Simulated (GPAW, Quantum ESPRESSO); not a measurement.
# Si K ELNES/XANES of SiOs (Pm-3m) from DFT

Aim: the Si K edge of SiOs (Pm-3m) by two routes, a Lanczos recursion (XSpectra) and a sum over empty bands (GPAW), to see which features are robust.

Program: Quantum ESPRESSO 7.5. Level of theory: core-hole supercells, plane-wave PAW LDA, without spin-orbit coupling (first program; GPAW 26.7.0 follows as the second). Results are calculated unless marked as measured.

Report form: the programs' logs are mostly left out.

## (1) The structure

It takes space group Pm-3m (No. 221, cubic). Conventional cell: a = 2.938 Å, b = 2.938 Å, c = 2.938 Å, α = 90.00°, β = 90.00°, γ = 90.00°. Nearest to Os lie 8 Si at 2.54 Å. Nearest to Si lie 8 Os at 2.54 Å. Farther neighbours are not listed.

## (2) The field without a hole (Quantum ESPRESSO)

The ground state comes first: it tells whether the system has a gap, which decides how the excited electron is treated.

Contents of scf.in:

```
&control
   calculation='scf', prefix='x', pseudo_dir='../pp', outdir='tmp', tprnfor=.true.
/
&system
   ibrav=0, nat=2, ntyp=2, nbnd=14
   ecutwfc=54, ecutrho=300
   occupations='smearing', smearing='mv', degauss=0.015
/
&electrons
   conv_thr=2.0e-08, electron_maxstep=120
   mixing_beta=0.5
/
ATOMIC_SPECIES
Os 1.0 Os.lda-spn-kjpaw.UPF
Si3 1.0 Si.lda-nl-kjpaw.UPF
CELL_PARAMETERS angstrom
  2.93778900 0.00000000 0.00000000
  0.00000000 2.93778900 0.00000000
  0.00000000 0.00000000 2.93778900
ATOMIC_POSITIONS crystal
Os   0.00000000 0.00000000 0.00000000
Si3  0.50000000 0.50000000 0.50000000
K_POINTS automatic
9 9 9 0 0 0
```

Contents of Os.lda-spn-kjpaw.ld1.in:

```
&input
   title='Os', zed=76., rel=1, iswitch=3, dft='PZ',
   config='[Xe] 4f14 6s2 6p0 5d6'
/
&inputp
   file_pseudopw='Os.lda-spn-kjpaw.UPF', author='',
   lpaw=.true.,
   pseudotype=3,
   lloc=-1,
   rcloc=2.1,
   which_augfun='PSQ',
   rmatch_augfun_nc=.true.,
   nlcc=.true.,
   new_core_ps=.true.,
   rcore=1.2,
   tm=.true.,
   lgipaw_reconstruction=.true., use_paw_as_gipaw=.true.
/
6
5S  1  0  2.00  0.00  1.00  1.30  0.0
6S  2  0  2.00  0.00  1.00  1.30  0.0
5P  2  1  6.00  0.00  1.10  1.30  0.0
6P  3  1  0.00 -2.40  1.10  1.30  0.0
5D  3  2  6.00  0.00  1.50  1.70  0.0
5D  3  2  0.00  0.05  1.50  1.70  0.0
```

Contents of Si.lda-nl-kjpaw.ld1.in:

```
&input
   title='Si', zed=14., rel=1, iswitch=3, dft='PZ',
   config='[Ne] 3s2 3p2 3d-1'
/
&inputp
   file_pseudopw='Si.lda-nl-kjpaw.UPF', author='',
   lpaw=.true.,
   pseudotype=3,
   lloc=2,
   which_augfun='PSQ',
   rmatch_augfun_nc=.true.,
   nlcc=.true.,
   new_core_ps=.true.,
   rcore=1.4,
   tm=.true.,
   lgipaw_reconstruction=.true., use_paw_as_gipaw=.true.
/
5
3S  1  0  2.00  0.00  1.60  1.80  0.0
3S  1  0  0.00  6.00  1.60  1.80  0.0
3P  2  1  2.00  0.00  1.60  1.80  0.0
3P  2  1  0.00  6.00  1.60  1.80  0.0
3D  3  2  0.00  0.10  1.70  1.70  0.0
```

The run is started by

```console
OMP_NUM_THREADS=1 mpirun --oversubscribe --bind-to none -np 4 pw.x -nk 4 -in scf.in > scf.out
```

Run time: 2.3 s. Hardware: 4 MPI ranks of Arm Neoverse V2, shared host; peak memory 0.06 GiB; 8.8 s of CPU time.

Absorbing atoms carry a label of their own (element plus a letter or digit), as the spectrum program needs them as separate species.

On this mesh the highest filled and lowest empty levels lie 0.32 eV apart, but the smearing tails reach them, so the set-up went on as for a metal, with the excited electron kept in a neutral cell.

## (3) Spectrum without a core hole, Si atom 2 (Quantum ESPRESSO)

Without a hole the spectrum is the empty density of states of the right symmetry on the absorber, weighted by matrix elements. It needs only the small cell and serves as the baseline.

The absorber has 8 Os at 2.54 Å and 6 Si at 2.94 Å (cube and octahedron, as in bcc, site symmetry m-3m).

Contents of xspectra.in:

```
&input_xspectra
   calculation='xanes_dipole', edge='K'
   prefix='x', outdir='tmp', xiabs=2, xe0=20.8243
   xonly_plot=.false., x_save_file='xanes.sav'
   xniter=3000, xcheck_conv=20, xerror=0.005
   xcoordcrys=.false., xepsilon(1)=1, xepsilon(2)=0, xepsilon(3)=0
/
&plot
   xnepoint=413, xemin=-10, xemax=45, terminator=.true., cut_occ_states=.true.
   xgamma=0.4
/
&pseudos
   filecore='../Si.wfc'
/
&cut_occ
   cut_desmooth=0.1, cut_stepl=0.05, cut_stepu=0.05, cut_ierror=1e-5
/
10 10 10 0 0 0
```

The run is started by

```console
OMP_NUM_THREADS=1 mpirun --oversubscribe --bind-to none -np 4 xspectra.x -nk 4 -in xspectra.in > xspectra.out
```

Elapsed: 17 s, on 4 MPI ranks; peak memory 0.1 GiB.

The Si K spectrum, Si atom 2, no core hole (energy from the energy zero of the input (xe0, at the border of filled and empty states); intensity scaled to a mean of 1 over the first 20 eV; the points at xe0, where the cut of filled states can leave a spike, are interpolated):

```
E (eV)  intensity
 -2.00       0.05
 -1.25       0.07
 -0.50       0.12
  0.25       0.31
  1.00       0.66
  1.75       0.79
  2.50       0.77
  3.25       0.85
  4.00       0.86
  4.75       1.11
  5.50       1.44
  6.25       1.81
  7.00       1.97
  7.75       1.20
  8.50       0.86
  9.25       0.90
 10.00       1.13
 10.75       1.35
 11.50       0.98
 12.25       1.14
 13.00       1.25
 13.75       1.18
 14.50       0.99
 15.25       1.05
 16.00       0.99
 16.75       0.87
 17.50       0.75
 18.25       0.62
 19.00       0.54
 19.75       0.47
 20.50       0.33
 21.25       0.32
 22.00       0.40
 22.75       0.48
 23.50       0.58
 24.25       0.77
 25.00       1.21
 25.75       1.35
 26.50       1.37
 27.25       1.16
 28.00       0.89
 28.75       1.03
 29.50       1.32
 30.25       1.23
 31.00       1.02
 31.75       1.20
```

Main maxima below 24 eV (height): 1.5 eV (0.82), 3.5 eV (0.90), 6.7 eV (2.14), 10.8 eV (1.35), 13.0 eV (1.26) and 15.0 eV (1.12). A K edge sees empty p states on the absorber.

## (4) Another broadening

The final state's lifetime shortens with energy, so measured features broaden above the edge; the saved Lanczos coefficients are redrawn with a width that grows.

Contents of xspectra_plot.in:

```
&input_xspectra
   calculation='xanes_dipole', edge='K'
   prefix='x', outdir='tmp', xiabs=2, xe0=20.8243
   xonly_plot=.true., x_save_file='xanes.sav'
   xniter=3000, xcheck_conv=20, xerror=0.005
   xcoordcrys=.false., xepsilon(1)=1, xepsilon(2)=0, xepsilon(3)=0
/
&plot
   xnepoint=413, xemin=-10, xemax=45, terminator=.true., cut_occ_states=.true.
   gamma_mode='variable', gamma_energy(1)=4, gamma_energy(2)=25, gamma_value(1)=0.3, gamma_value(2)=2.5
/
&pseudos
   filecore='../Si.wfc'
/
&cut_occ
   cut_desmooth=0.1, cut_stepl=0.05, cut_stepu=0.05, cut_ierror=1e-5
/
10 10 10 0 0 0
```

The run is started by

```console
OMP_NUM_THREADS=1 xspectra.x -in xspectra_plot.in > xspectra_plot.out
```

It took 6.8 s on 1 MPI rank; peak memory 0.1 GiB.

With a Lorentzian half width 0.3 eV up to 4 eV, rising linearly to 2.5 eV at 25 eV, the maxima are 1.5 eV (0.89), 2.7 eV (0.81), 3.5 eV (0.95), 6.7 eV (1.92) and 10.7 eV (1.16).

## (5) Supercell without a hole, the energy reference (Quantum ESPRESSO)

The photon energy needs a difference of total energies, so the cell and mesh of the coming hole run are first run without a hole.

Contents of scf.in:

```
&control
   calculation='scf', prefix='x', pseudo_dir='../pp', outdir='tmp', tprnfor=.true.
/
&system
   ibrav=0, nat=16, ntyp=2, nbnd=99
   ecutwfc=54, ecutrho=300
   occupations='smearing', smearing='mv', degauss=0.015
/
&electrons
   conv_thr=1.6e-07, electron_maxstep=120
   mixing_beta=0.5
/
ATOMIC_SPECIES
Os 1.0 Os.lda-spn-kjpaw.UPF
Si 1.0 Si.lda-nl-kjpaw.UPF
CELL_PARAMETERS angstrom
  5.87557800 0.00000000 0.00000000
  0.00000000 5.87557800 0.00000000
  0.00000000 0.00000000 5.87557800
ATOMIC_POSITIONS crystal
Os   0.00000000 0.00000000 0.00000000
Os   0.00000000 0.00000000 0.50000000
Os   0.00000000 0.50000000 0.00000000
Os   0.50000000 0.00000000 0.00000000
Os   0.00000000 0.50000000 0.50000000
Os   0.50000000 0.00000000 0.50000000
Os   0.50000000 0.50000000 0.00000000
Os   0.50000000 0.50000000 0.50000000
Si   0.25000000 0.25000000 0.25000000
Si   0.25000000 0.25000000 0.75000000
Si   0.25000000 0.75000000 0.25000000
Si   0.75000000 0.25000000 0.25000000
Si   0.25000000 0.75000000 0.75000000
Si   0.75000000 0.25000000 0.75000000
Si   0.75000000 0.75000000 0.25000000
Si   0.75000000 0.75000000 0.75000000
K_POINTS automatic
5 5 5 0 0 0
```

The run is started by

```console
OMP_NUM_THREADS=1 mpirun --oversubscribe --bind-to none -np 4 pw.x -nk 4 -in scf.in > scf.out
```

It took 72 s on 4 MPI ranks; peak memory 0.31 GiB.

Reference energy: -3816896.711 eV with the cores included.

## (6) The atom with a core hole (Quantum ESPRESSO)

The frozen core must hold the hole, so the absorber gets a data set of its own.

Contents of Si.lda-nl-kjpaw-1sch.ld1.in:

```
&input
   title='Si', zed=14., rel=1, iswitch=3, dft='PZ',
   config='1s1 2s2 2p6 3s2 3p3 3d-1'
/
&inputp
   file_pseudopw='Si.lda-nl-kjpaw-1sch.UPF', author='',
   lpaw=.true.,
   pseudotype=3,
   lloc=2,
   which_augfun='PSQ',
   rmatch_augfun_nc=.true.,
   nlcc=.true.,
   new_core_ps=.true.,
   rcore=1.4,
   tm=.true.,
   zval=5,
   lgipaw_reconstruction=.true., use_paw_as_gipaw=.true.
/
5
3S  1  0  2.00  0.00  1.60  1.80  0.0
3S  1  0  0.00  6.00  1.60  1.80  0.0
3P  2  1  3.00  0.00  1.60  1.80  0.0
3P  2  1  0.00  6.00  1.60  1.80  0.0
3D  3  2  0.00  0.10  1.70  1.70  0.0
```

The run is started by

```console
ld1.x < Si.lda-nl-kjpaw-1sch.ld1.in > Si.lda-nl-kjpaw-1sch.ld1.out
```

Wall time 0.61 s (1 MPI rank); peak memory 0.12 GiB.

Removing the core electron and adding it to the valence shell costs the free atom 1843.9 eV.

## (7) Supercell with XCH, Si atom 2 (Quantum ESPRESSO)

The holes are 5.9 Å apart. The excited electron is kept in the cell, where it fills the lowest empty states and screens the hole.

Edit scf.in of step 5 so:

```diff
@@ -4,3 +4,3 @@
 &system
-   ibrav=0, nat=16, ntyp=2, nbnd=99
+   ibrav=0, nat=16, ntyp=3, nbnd=100
    ecutwfc=54, ecutrho=300
@@ -14,2 +14,3 @@
 Os 1.0 Os.lda-spn-kjpaw.UPF
+Si0 1.0 Si.lda-nl-kjpaw-1sch.UPF
 Si 1.0 Si.lda-nl-kjpaw.UPF
@@ -28,3 +29,3 @@
 Os   0.50000000 0.50000000 0.50000000
-Si   0.25000000 0.25000000 0.25000000
+Si0  0.25000000 0.25000000 0.25000000
 Si   0.25000000 0.25000000 0.75000000
```

The run is started by

```console
OMP_NUM_THREADS=1 mpirun --oversubscribe --bind-to none -np 4 pw.x -nk 4 -in scf.in > scf.out
```

Wall time 63 s (4 MPI ranks); peak memory 0.31 GiB.

Energy with the hole: -3815052.203 eV, cores included.

## (8) Spectrum with XCH, Si atom 2 (Quantum ESPRESSO)

The Lanczos recursion gives the spectrum without computing empty bands; each polarisation needs a run of its own on the full k mesh. xe0 is set between filled and empty states, and states below it are cut, here at the Fermi level, which holds the excited electron. The file of filecore holds the core orbital, taken from the hole-free data set.

Edit xspectra.in of step 3 so:

```diff
@@ -2,3 +2,3 @@
    calculation='xanes_dipole', edge='K'
-   prefix='x', outdir='tmp', xiabs=2, xe0=20.8243
+   prefix='x', outdir='tmp', xiabs=2, xe0=20.9601
    xonly_plot=.false., x_save_file='xanes.sav'
@@ -17,2 +17,2 @@
 /
-10 10 10 0 0 0
+5 5 5 0 0 0
```

The run is started by

```console
OMP_NUM_THREADS=1 mpirun --oversubscribe --bind-to none -np 4 xspectra.x -nk 4 -in xspectra.in > xspectra.out
```

Wall time 4.8 min (4 MPI ranks); peak memory 0.17 GiB; 19 min of CPU time.

The Si K spectrum, Si atom 2, excited-electron core hole (neutral cell) (energy from the energy zero of the input (xe0, at the border of filled and empty states); intensity scaled to a mean of 1 over the first 20 eV; the points at xe0, where the cut of filled states can leave a spike, are interpolated):

```
E (eV)  intensity
  -2.0       0.08
  -1.5       0.10
  -1.0       0.14
  -0.5       0.24
   0.0       0.54
   0.5       0.91
   1.0       1.39
   1.5       1.34
   2.0       1.33
   2.5       1.42
   3.0       1.26
   3.5       1.51
   4.0       1.73
   4.5       1.76
   5.0       1.84
   5.5       1.64
   6.0       1.69
   6.5       1.47
   7.0       1.11
   7.5       0.81
   8.0       0.69
   8.5       0.79
   9.0       1.01
   9.5       0.96
  10.0       1.12
  10.5       1.03
  11.0       0.87
  11.5       0.92
  12.0       1.13
  12.5       0.94
  13.0       0.88
  13.5       0.82
  14.0       0.74
  14.5       0.89
  15.0       0.78
  15.5       0.69
  16.0       0.63
  16.5       0.62
  17.0       0.66
  17.5       0.60
  18.0       0.46
  18.5       0.39
  19.0       0.38
  19.5       0.35
  20.0       0.29
  20.5       0.28
  21.0       0.32
  21.5       0.39
  22.0       0.60
  22.5       0.67
  23.0       0.90
  23.5       1.21
  24.0       1.27
  24.5       1.44
  25.0       1.19
  25.5       1.25
  26.0       1.29
  26.5       1.12
  27.0       1.02
  27.5       0.85
  28.0       0.91
  28.5       1.25
  29.0       1.26
  29.5       1.16
  30.0       0.96
  30.5       0.86
  31.0       1.02
  31.5       0.92
  32.0       0.93
```

Main maxima below 24 eV (height): 1.2 eV (1.50), 2.5 eV (1.42), 5.0 eV (1.85), 6.0 eV (1.69), 11.9 eV (1.14) and 23.8 eV (1.30). 

The total-energy difference is 1844.51 eV. One term is added: -14.86 eV, since the hole is spin-paired here and a spin-polarised one costs that much less in the free atom (computed apart). The photon energy is then 1829.65 eV. The tabulated edge of the element is 1839 eV. The functional leaves an error in such absolute values: in the free atom LDA prices this hole 7.8 eV below PBE (computed apart), and PBE is itself good to a few eV.

## (9) Another broadening

Edit xspectra_plot.in of step 4 so:

```diff
@@ -2,3 +2,3 @@
    calculation='xanes_dipole', edge='K'
-   prefix='x', outdir='tmp', xiabs=2, xe0=20.8243
+   prefix='x', outdir='tmp', xiabs=2, xe0=20.9601
    xonly_plot=.true., x_save_file='xanes.sav'
@@ -17,2 +17,2 @@
 /
-10 10 10 0 0 0
+5 5 5 0 0 0
```

The run is started by

```console
OMP_NUM_THREADS=1 xspectra.x -in xspectra_plot.in > xspectra_plot.out
```

Run time: 2.4 s. Hardware: 1 MPI rank; peak memory 0.05 GiB.

With a Lorentzian half width 0.3 eV up to 4 eV, rising linearly to 2.5 eV at 25 eV, the maxima are 1.2 eV (1.65), 2.5 eV (1.48), 3.9 eV (1.79), 5.0 eV (1.81) and 10.0 eV (0.98).

## (10) Ground state of the crystal (GPAW)

The second program starts from its own ground state, on the same cell and functional.

Contents of scf.py:

```python
import numpy as np
from ase import Atoms
from ase.parallel import parprint, paropen
from gpaw import GPAW, PW, FermiDirac, Mixer, MixerDif, setup_paths
from gpaw.test import gen
setup_paths.insert(0, '.')
gen('Si', name='nch1s', xcname='LDA', corehole=(1, 0, 0), write_xml=True)
from gpaw.mpi import world
world.barrier()

atoms = Atoms('OsSi',
    cell=[[2.937789, 0, 0],
     [0, 2.937789, 0],
     [0, 0, 2.937789]],
    scaled_positions=[[0, 0, 0],
     [0.5, 0.5, 0.5]],
    pbc=True)
atoms.calc = calc = GPAW(legacy_gpaw=True, mode=PW(500), xc='LDA', setups={1: 'nch1s'},
    kpts={'size': (8, 8, 8), 'gamma': True}, occupations=FermiDirac(0.05),
    charge=0, mixer=Mixer(0.1, 5, 50), maxiter=150,
    convergence={'density': 0.0001}, txt='scf.txt')
energy = atoms.get_potential_energy() + calc.get_reference_energy()
ef = calc.get_fermi_level()
out = dict(energy=energy, fermi=ef, forces=atoms.get_forces().tolist())
parprint(f'all-electron energy {energy:.4f} eV, Fermi level {ef:.4f} eV')
ev = np.array([[calc.get_eigenvalues(k, s) for k in range(len(calc.get_ibz_k_points()))] for s in range(calc.get_number_of_spins())])
out['homo'], out['lumo'], out['counts'] = ev[ev < ef].max(), ev[ev > ef].min(), sorted(set((ev < ef).sum((0, 2)).tolist()))
out['filled'] = (ev[:, 0] < ef).sum(1).tolist()
import json
with paropen('out.json', 'w') as f:
    json.dump(out, f)
```

The run is started by

```console
OMP_NUM_THREADS=1 mpirun -n 4 gpaw python scf.py
```

The mesh shows no gap, so the system is treated as a metal and the core electron is put at the Fermi level (neutral cell).

## (11) Spectrum without a core hole, Si atom 2 (GPAW)

This cheap baseline ignores the attraction of the hole: it shows the absorber's empty states as they are in the ground state. The data set with a hole of occupation 0 only carries the core orbital.

Contents of xas.py:

```python
import numpy as np
from ase import Atoms
from ase.parallel import parprint, paropen
from gpaw import GPAW, PW, FermiDirac, Mixer, MixerDif, setup_paths
from gpaw.test import gen
setup_paths.insert(0, '.')
gen('Si', name='nch1s', xcname='LDA', corehole=(1, 0, 0), write_xml=True)
from gpaw.mpi import world
world.barrier()

atoms = Atoms('OsSi',
    cell=[[2.937789, 0, 0],
     [0, 2.937789, 0],
     [0, 0, 2.937789]],
    scaled_positions=[[0, 0, 0],
     [0.5, 0.5, 0.5]],
    pbc=True)
atoms.calc = calc = GPAW(legacy_gpaw=True, mode=PW(500), xc='LDA', setups={1: 'nch1s'},
    kpts={'size': (12, 12, 12), 'gamma': True}, occupations=FermiDirac(0.1),
    charge=0, mixer=Mixer(0.1, 5, 50), maxiter=150,
    convergence={'density': 0.0001}, txt='scf.txt')
energy = atoms.get_potential_energy() + calc.get_reference_energy()
ef = calc.get_fermi_level()
out = dict(energy=energy, fermi=ef, forces=atoms.get_forces().tolist())
parprint(f'all-electron energy {energy:.4f} eV, Fermi level {ef:.4f} eV')
ev = np.array([[calc.get_eigenvalues(k, s) for k in range(len(calc.get_ibz_k_points()))] for s in range(calc.get_number_of_spins())])
out['homo'], out['lumo'], out['counts'] = ev[ev < ef].max(), ev[ev > ef].min(), sorted(set((ev < ef).sum((0, 2)).tolist()))
out['filled'] = (ev[:, 0] < ef).sum(1).tolist()

from ase.units import Ha
from gpaw.xas import dipole_matrix_elements
nb = int(calc.get_number_of_electrons() / 2) + 23
top = nb
nscf = calc.fixed_density(kpts={'size': (10, 10, 10), 'gamma': True},
    convergence={'eigenstates': 1.0}, txt='nscf.txt')
nscf.diagonalize_full_hamiltonian(nbands=nb)
cell = atoms.cell.array
ops = [cell.T @ U.T @ np.linalg.inv(cell.T) for U in nscf.wfs.kd.symmetry.op_scc]
E = np.arange(-25, 34, 0.1)
fwhm = np.interp(E, [4, 25], [0.9, 3.5])
Y, X, zero, highest = 0, 0, 1e9, 1e9
for spin in range(nscf.get_number_of_spins()):
    wfs = nscf.wfs
    A = dipole_matrix_elements(wfs.setups[1])
    eps = np.zeros((wfs.kd.nibzkpts, nb))
    d = np.zeros((3, A.shape[1], wfs.kd.nibzkpts, nb), complex)
    for kpt in wfs.kpt_u:
        if kpt.s == spin and 1 in kpt.P_ani:
            eps[kpt.k] = kpt.eps_n * Ha
            d[:, :, kpt.k] = (kpt.weight * wfs.nspins / 2) ** 0.5 * np.inner(A, kpt.P_ani[1])
    world.sum(eps)
    world.sum(d)
    T = np.einsum('amkn,bmkn->abkn', d, d.conj()).real
    T = sum(np.einsum('ai,ijkn,bj->abkn', R, T, R) for R in ops) / len(ops)
    empty = eps > ef
    zero, highest = min(zero, eps[empty].min()), min(highest, eps[:, top - 1].min())
    lines = [(eps, T, empty)] if spin == 0 else lines + [(eps, T, empty)]
for eps, T, empty in lines:
    f = np.einsum('aakn->akn', T).reshape(3, -1)
    x = eps.ravel() - zero
    w = np.interp(x, E, fwhm) / 2.35482
    g = np.exp(-0.5 * ((E[:, None] - x) / w) ** 2) / (w * (2 * np.pi) ** 0.5)
    Y = Y + (f * empty.ravel()) @ g.T
    X = X + (f * ~empty.ravel()) @ g.T
out.update(E=E.round(2).tolist(), xas=Y.tolist(), xes=X.tolist(), zero=zero, valid=highest - zero, nk=len(eps), nb=nb)
for i in range(0, len(E), 10):
    parprint(f'{E[i]:7.2f}', *(f'{v:10.3e}' for v in Y[:, i]))
import json
with paropen('out.json', 'w') as f:
    json.dump(out, f)
```

The run is started by

```console
OMP_NUM_THREADS=1 mpirun -n 4 gpaw python xas.py
```

The Si K spectrum, Si atom 2, no core hole (energy from the lowest empty level; intensity scaled to a mean of 1 over the first 20 eV):

```
E (eV)  intensity
 -2.00       0.00
 -1.25       0.00
 -0.50       0.03
  0.25       0.34
  1.00       0.90
  1.75       0.85
  2.50       0.77
  3.25       0.90
  4.00       0.87
  4.75       1.19
  5.50       1.63
  6.25       2.18
  7.00       2.00
  7.75       1.08
  8.50       0.73
  9.25       0.90
 10.00       1.16
 10.75       1.20
 11.50       1.07
 12.25       1.09
 13.00       1.14
 13.75       1.09
 14.50       1.01
 15.25       0.97
 16.00       0.89
 16.75       0.77
 17.50       0.65
 18.25       0.53
 19.00       0.43
 19.75       0.35
 20.50       0.30
 21.25       0.30
 22.00       0.35
 22.75       0.44
 23.50       0.57
 24.25       0.73
 25.00       0.89
 25.75       1.00
 26.50       1.04
 27.25       1.02
 28.00       0.97
 28.75       0.95
 29.50       0.93
 30.25       0.92
 31.00       0.90
 31.75       0.88
```

Main maxima below 24 eV (height): 1.3 eV (0.98), 3.3 eV (0.91), 6.5 eV (2.28), 10.5 eV (1.22) and 13.0 eV (1.14). 

The same matrix elements for filled bands give the Si K emission of Si atom 2 (ground-state approximation; energy from the lowest empty level, largest value 1):

```
E (eV)  emission
-24.00      0.00
-23.25      0.00
-22.50      0.00
-21.75      0.00
-21.00      0.00
-20.25      0.00
-19.50      0.00
-18.75      0.00
-18.00      0.00
-17.25      0.00
-16.50      0.00
-15.75      0.00
-15.00      0.00
-14.25      0.00
-13.50      0.01
-12.75      0.02
-12.00      0.04
-11.25      0.07
-10.50      0.09
 -9.75      0.12
 -9.00      0.15
 -8.25      0.29
 -7.50      0.72
 -6.75      0.98
 -6.00      0.72
 -5.25      0.81
 -4.50      0.43
 -3.75      0.63
 -3.00      0.69
 -2.25      0.37
 -1.50      0.26
 -0.75      0.12
  0.00      0.01
  0.75      0.00
  1.50      0.00
  2.25      0.00
  3.00      0.00
```

Emission maxima: -6.8 eV (1.00), -5.4 eV (0.85) and -3.2 eV (0.72).

(Part 1 of 2 ends here.)

[Logs are printed without paths, hosts, clocks, repeated set-up lines and the standing remarks that a program may print on its own settings, such as how far it seeks lower states.]

[Hosts, paths, dates, database ids (printed as entryN), source tags and the programs' standing remarks are cut or masked in the printed files.]

[Lists of maxima count a maximum above −3 eV only where it reaches 4 % of the highest in the window and stands out from its surroundings by 2 % of it (1.5 % where it reaches 55 %); shoulders and weaker maxima are passed over, and of the rest the first, up to two pre-edge ones and the few strongest are named.]
